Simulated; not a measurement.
**Optical spectrum of HfO2, level by level**

How far do the settings move the optical read-outs of HfO2? The cell comes from an older database entry, whose edges can differ from later determinations, mostly by under a per cent.

Method: DFT, PBE, plane-wave PAW, default files, scalar-relativistic, independent-particle optical response without local fields.

Most raw output is cut from this account.

**1. Starting point**

It takes space group P2_1/c (No. 14, monoclinic). Conventional cell: a = 5.118 Å, b = 5.186 Å, c = 5.284 Å, α = 90.00°, β = 99.35°, γ = 90.00°. Hf has 7 O at 2.03 to 2.25 Å nearest. Nearest to O lie 3 Hf at 2.03 to 2.12 Å. Nearest to O lie 4 Hf at 2.14 to 2.25 Å. Farther neighbours and most contacts between anions are not listed.

**2. Spectrum**

The spectrum is a sum over vertical transitions between filled and empty bands at the fixed density, so many empty bands are needed.

input.yaml

```yaml
crystal:
  lattice:
    - [5.118, 0.0, 0.0]
    - [0.0, 5.1857, 0.0]
    - [-0.8586630598, 0.0, 5.2138671406]
  atoms:
    - { symbol: Hf, position: [0.2755, 0.4603, 0.708] }
    - { symbol: Hf, position: [0.7245, 0.9603, 0.792] }
    - { symbol: Hf, position: [0.7245, 0.5397, 0.292] }
    - { symbol: Hf, position: [0.2755, 0.0397, 0.208] }
    - { symbol: O, position: [0.0742, 0.1684, 0.8467] }
    - { symbol: O, position: [0.9258, 0.6684, 0.6533] }
    - { symbol: O, position: [0.9258, 0.8316, 0.1533] }
    - { symbol: O, position: [0.0742, 0.3316, 0.3467] }
    - { symbol: O, position: [0.4487, 0.7419, 0.9801] }
    - { symbol: O, position: [0.5513, 0.2419, 0.5199] }
    - { symbol: O, position: [0.5513, 0.2581, 0.0199] }
    - { symbol: O, position: [0.4487, 0.7581, 0.4801] }
kpoints:
  mp_grid: { grid: [4, 4, 4] }
scf:
  occupations: { method: fixed }
hamiltonian:
  xc: pbe
  pseudopotentials: { kind: paw }
output:
  optics:
    e_range: [0, 12]
    de: 0.05
    sigma: 0.1
    nscf_kmesh: { grid: [4, 4, 4] }
    bands: { spectra_wanted_up_to: 12 }
```

Launch:

```
$ dft run input.yaml --threads 8 --pin off --max-ram 16384MiB --backend cpu --events-out ev --progress --plain --runs-dir out
```

It took 78 s on 8 threads of Arm Neoverse V1, shared host; peak memory 3.2 GiB; 9.8 min of CPU time.

Read-outs, printed or worked out from the files:

```
electronic dielectric constant ε∞, mean over x, y and z (by symmetry where fewer were run) : 5.058
absorption onset, first axis (α over 10⁴ cm⁻¹, or the direct gap if that lies higher)      : 4.639 eV
main peak of Im epsilon, first axis                                                        : 7.332 eV
least direct gap on the mesh                                                               : 4.247 eV
bands summed                                                                               : 118
spectra valid up to                                                                        : 19.83 eV
program's estimate of the k-sum error in Im epsilon                                        : 0.14 %
electrons in the f-sum                                                                     : 61.84
```

The Im ε has structure finer than the step of the table below, so its rows give means over 0.25 eV, whole bins alone (the curve runs from 0 to 12 eV). Peaks (eV: height): E ∥ x 5.900: 6.90, 7.350: 7.11, 9.800: 6.97; E ∥ y 5.900: 5.75, 7.550: 7.05, 9.000: 7.27; E ∥ z 9.700: 9.28.

The Im ε by photon energy; means over each step:

| photon energy (eV) | E ∥ x | E ∥ y | E ∥ z |
| --- | --- | --- | --- |
| 3.75 | 0 | 0 | 0 |
| 4.00 | 0 | 0.00563 | 0 |
| 4.25 | 0.00174 | 0.311 | 0.00117 |
| 4.50 | 0.0381 | 0.706 | 0.0179 |
| 4.75 | 0.329 | 0.816 | 0.113 |
| 5.00 | 1.20 | 1.14 | 0.471 |
| 5.25 | 2.18 | 2.54 | 0.920 |
| 5.50 | 4.73 | 4.18 | 1.85 |
| 5.75 | 5.91 | 5.33 | 3.38 |
| 6.00 | 6.35 | 5.42 | 4.56 |
| 6.25 | 5.51 | 4.88 | 4.46 |
| 6.50 | 5.19 | 5.55 | 5.02 |
| 6.75 | 5.69 | 5.48 | 4.61 |
| 7.00 | 6.68 | 5.82 | 4.53 |
| 7.25 | 7.02 | 5.91 | 4.98 |
| 7.50 | 6.68 | 6.82 | 5.20 |
| 7.75 | 6.19 | 6.67 | 5.47 |
| 8.00 | 6.12 | 6.18 | 5.32 |
| 8.25 | 5.98 | 5.99 | 5.74 |
| 8.50 | 5.82 | 6.51 | 6.38 |
| 8.75 | 6.08 | 6.84 | 7.31 |
| 9.00 | 6.64 | 7.23 | 8.04 |
| 9.25 | 6.30 | 7.00 | 8.62 |
| 9.50 | 6.19 | 6.70 | 9.08 |
| 9.75 | 6.87 | 6.79 | 9.16 |
| 10.00 | 6.68 | 6.77 | 8.49 |
| 10.25 | 6.45 | 6.90 | 7.70 |
| 10.50 | 6.31 | 6.20 | 6.93 |
| 10.75 | 5.58 | 5.14 | 6.12 |
| 11.00 | 4.72 | 4.49 | 5.22 |
| 11.25 | 4.37 | 3.91 | 4.41 |
| 11.50 | 3.81 | 3.26 | 3.36 |
| 11.75 | 3.43 | 2.98 | 2.97 |

**3. Functional r2SCAN**

The geometry of step 2 again, with the functional and the cutoff changed.

One rung up from the GGA: a meta-GGA.

This step: DFT, r2SCAN, plane-wave PAW, default files, scalar-relativistic, independent-particle optical response without local fields.

Edit input.yaml of step 2 so:

```diff
@@ -23,3 +23,3 @@
 hamiltonian:
-  xc: pbe
+  xc: r2scan
   pseudopotentials: { kind: paw }
```

Total energies of two functionals don't compare. The cutoff isn't typed and follows the default for these files.

The job ended after 1.9 min (8 threads; peak memory 3.8 GiB; 15 min of CPU time).

Read-outs, printed or worked out from the files:

- electronic dielectric constant ε∞, mean over x, y and z (by symmetry where fewer were run): 4.614
- absorption onset, first axis (α over 10⁴ cm⁻¹, or the direct gap if that lies higher): 5.153 eV
- main peak of Im epsilon, first axis: 10.41 eV
- least direct gap on the mesh: 4.753 eV
- spectra valid up to: 20.88 eV
- program's estimate of the k-sum error in Im epsilon: 0.13 %
- electrons in the f-sum: 63.69

The Im ε, E ∥ x has structure finer than the step of the table below, so its rows give means over 0.5 eV, whole bins alone (the curve runs from 0 to 12 eV). Peaks (eV: height): base run 5.90: 6.90, 7.35: 7.11, 9.80: 6.97; functional r2SCAN 6.45: 6.17, 7.95: 6.42, 10.40: 6.60.

The runs together, line E ∥ x. Im ε, E ∥ x against photon energy; means over each step:

| photon energy (eV) | base run | functional r2SCAN |
| --- | --- | --- |
| 4.0 | 6.9e-5 | 0 |
| 4.5 | 0.0673 | 5.3e-5 |
| 5.0 | 1.14 | 0.0523 |
| 5.5 | 4.40 | 0.934 |
| 6.0 | 6.13 | 3.62 |
| 6.5 | 5.36 | 5.49 |
| 7.0 | 6.55 | 4.82 |
| 7.5 | 6.66 | 5.76 |
| 8.0 | 6.11 | 6.11 |
| 8.5 | 5.88 | 5.62 |
| 9.0 | 6.50 | 5.40 |
| 9.5 | 6.32 | 5.98 |
| 10.0 | 6.70 | 5.85 |
| 10.5 | 6.22 | 6.36 |
| 11.0 | 4.82 | 6.02 |
| 11.5 | 3.83 | 4.91 |

ε∞ goes from 5.06 to 4.61, the least direct gap goes from 4.25 to 4.75 eV, the onset goes from 4.64 to 5.15 eV and the main peak, at 7.33 eV before, now lies at 10.4 eV, at 1.5 times the base run's time.

**4. Functional LDA**

The cell stays as it is, so only the potential changes with the functional.

This step: DFT, LDA, plane-wave PAW, default files, scalar-relativistic, independent-particle optical response without local fields.

Edit input.yaml of step 3 so:

```diff
@@ -23,3 +23,3 @@
 hamiltonian:
-  xc: r2scan
+  xc: lda
   pseudopotentials: { kind: paw }
```

Wall time 78 s (8 threads); peak memory 3.2 GiB.

This step gave:

| Property | Result |
| --- | --- |
| electronic dielectric constant ε∞, mean over x, y and z (by symmetry where fewer were run) | 5.234 |
| absorption onset, first axis (α over 10⁴ cm⁻¹, or the direct gap if that lies higher) | 4.451 eV |
| main peak of Im epsilon, first axis | 7.186 eV |
| least direct gap on the mesh | 4.059 eV |
| spectra valid up to | 19.65 eV |
| program's estimate of the k-sum error in Im epsilon | 0.14 % |
| electrons in the f-sum | 61.97 |

The Im ε, E ∥ x has structure finer than the step of the table below, so its rows give means over 0.25 eV, whole bins alone (the curve runs from 0 to 12 eV). Peaks (eV: height): base run 5.900: 6.90, 7.350: 7.11, 9.800: 6.97; functional LDA 5.750: 7.20, 7.200: 7.29, 9.800: 6.89.

The runs together, line E ∥ x. Table of Im ε, E ∥ x by photon energy; means over each step:

| photon energy (eV) | base run | functional LDA |
| --- | --- | --- |
| 4.00 | 0 | 6.2e-4 |
| 4.25 | 0.00174 | 0.0205 |
| 4.50 | 0.0381 | 0.229 |
| 4.75 | 0.329 | 1.01 |
| 5.00 | 1.20 | 1.87 |
| 5.25 | 2.18 | 4.13 |
| 5.50 | 4.73 | 5.81 |
| 5.75 | 5.91 | 6.87 |
| 6.00 | 6.35 | 5.81 |
| 6.25 | 5.51 | 5.53 |
| 6.50 | 5.19 | 5.49 |
| 6.75 | 5.69 | 6.41 |
| 7.00 | 6.68 | 7.11 |
| 7.25 | 7.02 | 7.17 |
| 7.50 | 6.68 | 6.42 |
| 7.75 | 6.19 | 6.27 |
| 8.00 | 6.12 | 6.19 |
| 8.25 | 5.98 | 6.01 |
| 8.50 | 5.82 | 5.86 |
| 8.75 | 6.08 | 6.32 |
| 9.00 | 6.64 | 6.67 |
| 9.25 | 6.30 | 6.12 |
| 9.50 | 6.19 | 6.37 |
| 9.75 | 6.87 | 6.84 |
| 10.00 | 6.68 | 6.61 |
| 10.25 | 6.45 | 6.46 |
| 10.50 | 6.31 | 6.20 |
| 10.75 | 5.58 | 5.28 |
| 11.00 | 4.72 | 4.68 |
| 11.25 | 4.37 | 4.25 |
| 11.50 | 3.81 | 3.72 |
| 11.75 | 3.43 | 3.38 |

ε∞ goes from 5.06 to 5.23, the least direct gap goes from 4.25 to 4.06 eV, the onset goes from 4.64 to 4.45 eV and the main peak goes from 7.33 to 7.19 eV, at about the same cost.

**5. Functional PBEsol**

The geometry of step 2 again, with the functional changed.

This step: DFT, PBEsol, plane-wave PAW, default files, scalar-relativistic, independent-particle optical response without local fields.

Edit input.yaml of step 4 so:

```diff
@@ -23,3 +23,3 @@
 hamiltonian:
-  xc: lda
+  xc: pbesol
   pseudopotentials: { kind: paw }
```

Elapsed: 79 s, on 8 threads; peak memory 3.1 GiB; 9.8 min of CPU time.

This step gave:

| Item | Value |
| --- | --- |
| electronic dielectric constant ε∞, mean over x, y and z (by symmetry where fewer were run) | 5.173 |
| absorption onset, first axis (α over 10⁴ cm⁻¹, or the direct gap if that lies higher) | 4.533 eV |
| main peak of Im epsilon, first axis | 7.249 eV |
| least direct gap on the mesh | 4.141 eV |
| spectra valid up to | 19.68 eV |
| program's estimate of the k-sum error in Im epsilon | 0.15 % |
| electrons in the f-sum | 62.00 |

The Im ε, E ∥ x has structure finer than the step of the table below, so its rows give means over 0.25 eV, whole bins alone (the curve runs from 0 to 12 eV). Peaks (eV: height): base run 5.900: 6.90, 7.350: 7.11, 9.800: 6.97; functional PBEsol 5.850: 7.09, 7.250: 7.30, 9.800: 6.93.

The runs together, line E ∥ x. Table of Im ε, E ∥ x by photon energy; means over each step:

| photon energy (eV) | base run | functional PBEsol |
| --- | --- | --- |
| 4.00 | 0 | 1.0e-4 |
| 4.25 | 0.00174 | 0.00758 |
| 4.50 | 0.0381 | 0.111 |
| 4.75 | 0.329 | 0.650 |
| 5.00 | 1.20 | 1.57 |
| 5.25 | 2.18 | 3.13 |
| 5.50 | 4.73 | 5.41 |
| 5.75 | 5.91 | 6.56 |
| 6.00 | 6.35 | 6.06 |
| 6.25 | 5.51 | 5.63 |
| 6.50 | 5.19 | 5.33 |
| 6.75 | 5.69 | 6.11 |
| 7.00 | 6.68 | 7.04 |
| 7.25 | 7.02 | 7.24 |
| 7.50 | 6.68 | 6.64 |
| 7.75 | 6.19 | 6.31 |
| 8.00 | 6.12 | 6.22 |
| 8.25 | 5.98 | 6.03 |
| 8.50 | 5.82 | 5.89 |
| 8.75 | 6.08 | 6.27 |
| 9.00 | 6.64 | 6.63 |
| 9.25 | 6.30 | 6.19 |
| 9.50 | 6.19 | 6.29 |
| 9.75 | 6.87 | 6.88 |
| 10.00 | 6.68 | 6.63 |
| 10.25 | 6.45 | 6.42 |
| 10.50 | 6.31 | 6.26 |
| 10.75 | 5.58 | 5.45 |
| 11.00 | 4.72 | 4.69 |
| 11.25 | 4.37 | 4.33 |
| 11.50 | 3.81 | 3.78 |
| 11.75 | 3.43 | 3.42 |

ε∞ goes from 5.06 to 5.17, the least direct gap goes from 4.25 to 4.14 eV, the onset goes from 4.64 to 4.53 eV and the main peak goes from 7.33 to 7.25 eV, at about the same cost.

**6. Spin-orbit coupling**

Does spin-orbit coupling matter here? It needs spinor wave functions, so it costs several times more.

This step: DFT, PBE, plane-wave PAW, default files, with spin-orbit coupling, independent-particle optical response without local fields.

Edit input.yaml of step 5 so:

```diff
@@ -23,4 +23,7 @@
 hamiltonian:
-  xc: pbesol
-  pseudopotentials: { kind: paw }
+  xc: pbe
+  pseudopotentials: { kind: paw_fr }
+magnetization:
+  noncollinear: true
+  spin_orbit: true
 output:
```

It took 19 min on 8 threads; peak memory 7.4 GiB.

Numbers from this step:

```
electronic dielectric constant ε∞, mean over x, y and z (by symmetry where fewer were run) : 5.055
absorption onset, first axis (α over 10⁴ cm⁻¹, or the direct gap if that lies higher)      : 4.624 eV
main peak of Im epsilon, first axis                                                        : 5.907 eV
least direct gap on the mesh                                                               : 4.243 eV
bands summed                                                                               : 234
spectra valid up to                                                                        : 19.71 eV
program's estimate of the k-sum error in Im epsilon                                        : 0.13 %
electrons in the f-sum                                                                     : 61.16
```

The Im ε, E ∥ x has structure finer than the step of the table below, so its rows give means over 0.5 eV, whole bins alone (the curve runs from 0 to 12 eV). Peaks (eV: height): base run 5.90: 6.90, 7.35: 7.11, 9.80: 6.97; spin-orbit coupling 5.90: 6.87, 7.00: 6.81, 9.85: 6.77.

The runs together, line E ∥ x. Table of Im ε, E ∥ x by photon energy; means over each step:

| photon energy (eV) | base run | spin-orbit coupling |
| --- | --- | --- |
| 4.0 | 6.9e-5 | 9.4e-5 |
| 4.5 | 0.0673 | 0.0771 |
| 5.0 | 1.14 | 1.23 |
| 5.5 | 4.40 | 4.50 |
| 6.0 | 6.13 | 6.13 |
| 6.5 | 5.36 | 5.42 |
| 7.0 | 6.55 | 6.49 |
| 7.5 | 6.66 | 6.47 |
| 8.0 | 6.11 | 6.04 |
| 8.5 | 5.88 | 5.80 |
| 9.0 | 6.50 | 6.37 |
| 9.5 | 6.32 | 6.20 |
| 10.0 | 6.70 | 6.65 |
| 10.5 | 6.22 | 6.21 |
| 11.0 | 4.82 | 4.88 |
| 11.5 | 3.83 | 3.89 |

ε∞ stays at 5.06, the least direct gap hardly moves (4.247 to 4.243 eV), the onset goes from 4.64 to 4.62 eV and the main peak, at 7.33 eV before, now lies at 5.91 eV, at 15 times the base run's time.

**7. Static response with local fields, r2SCAN**

A static field by perturbation theory: the induced potential is included, and the Born charges come with it.

This step: DFT, r2SCAN, plane-wave PAW, default files, scalar-relativistic, static field response by perturbation theory with local fields.

Edit input.yaml of step 6 so:

```diff
@@ -23,13 +23,4 @@
 hamiltonian:
-  xc: pbe
-  pseudopotentials: { kind: paw_fr }
-magnetization:
-  noncollinear: true
-  spin_orbit: true
-output:
-  optics:
-    e_range: [0, 12]
-    de: 0.05
-    sigma: 0.1
-    nscf_kmesh: { grid: [4, 4, 4] }
-    bands: { spectra_wanted_up_to: 12 }
+  xc: r2scan
+  pseudopotentials: { kind: paw }
+dielectric: {}
```

It took 4.1 min on 8 threads; peak memory 3.5 GiB; 31 min of CPU time.

This step gave:

| Item | Value |
| --- | --- |
| electronic dielectric constant ε∞, mean over x, y and z (by symmetry where fewer were run) | 4.537 |

ε∞ with local fields:

```
4.60 0.00 0.13
0.00 4.63 0.00
0.13 0.00 4.38
```

Diagonal elements. Born, by row:

| atom | Z*xx (e) | Z*yy (e) | Z*zz (e) |
| --- | --- | --- | --- |
| Hf1 | 5.276 | 5.322 | 4.85 |
| Hf2 | 5.276 | 5.322 | 4.85 |
| Hf3 | 5.276 | 5.322 | 4.85 |
| Hf4 | 5.276 | 5.322 | 4.85 |
| O5 | -2.898 | -2.59 | -2.294 |
| O6 | -2.898 | -2.59 | -2.294 |
| O7 | -2.898 | -2.59 | -2.294 |
| O8 | -2.898 | -2.59 | -2.294 |
| O9 | -2.377 | -2.732 | -2.556 |
| O10 | -2.377 | -2.732 | -2.556 |
| O11 | -2.377 | -2.732 | -2.556 |
| O12 | -2.377 | -2.732 | -2.556 |

The principal values of the ε∞ with local fields are 4.32, 4.63 and 4.65.

**8. The ladder**

Missteps, static runs and runs along another axis are left out of this table.

Times are for 8 threads of Arm Neoverse V1, shared host. Results by setting:

| no. | run | main peak of Im epsilon, first axis (eV) | electronic dielectric constant ε∞, mean over x, y and z (by symmetry where fewer were run) | least direct gap on the mesh (eV) | absorption onset, first axis (α over 10⁴ cm⁻¹, or the direct gap if that lies higher) (eV) | time | memory (GiB) |
| --- | --- | --- | --- | --- | --- | --- | --- |
| 1 | spectrum | 7.332 | 5.058 | 4.247 | 4.639 | 78 s | 3.2 |
| 2 | functional r2SCAN | 10.41 | 4.614 | 4.753 | 5.153 | 1.9 min | 3.8 |
| 3 | functional LDA | 7.186 | 5.234 | 4.059 | 4.451 | 78 s | 3.2 |
| 4 | functional PBEsol | 7.249 | 5.173 | 4.141 | 4.533 | 79 s | 3.1 |
| 5 | spin-orbit coupling | 5.907 | 5.055 | 4.243 | 4.624 | 19 min | 7.4 |

**9. Outcome**

```
electronic dielectric constant ε∞, mean over x, y and z (by symmetry where fewer were run) (independent particles)                     : 5.06
absorption onset, first axis (α over 10⁴ cm⁻¹, or the direct gap if that lies higher)                                                  : 4.64 eV
main peak of Im epsilon, first axis                                                                                                    : 7.33 eV
electronic dielectric constant ε∞, mean over x, y and z (by symmetry where fewer were run) (static response with local fields, r2SCAN) : 4.54
```

What this shows: ε∞ moves most in “functional r2SCAN” (-9 %), “functional LDA” (+3 %) and “functional PBEsol” (+2 %). It changes by under 1 % in “spin-orbit coupling”. The absorption coefficient passes 10⁴ cm⁻¹ at 4.64 eV, in the ultraviolet, so the visible is passed. In the base spectrum excitons and phonon-assisted transitions are missing, and so are local fields; PBE gaps are as a rule too small, which pulls the onset down and ε∞ up. In the base run ε includes the program's bounded estimate of what the bands above those summed add. Spin-orbit coupling is left out of the base run although heavy atoms are present.

[Logs are printed without paths, hosts, clocks, repeated set-up lines and the standing remarks that a program may print on its own settings, such as how far it seeks lower states.]

[Hosts, paths, dates, database ids (printed as entryN), source tags and the programs' standing remarks are cut or masked in the printed files.]
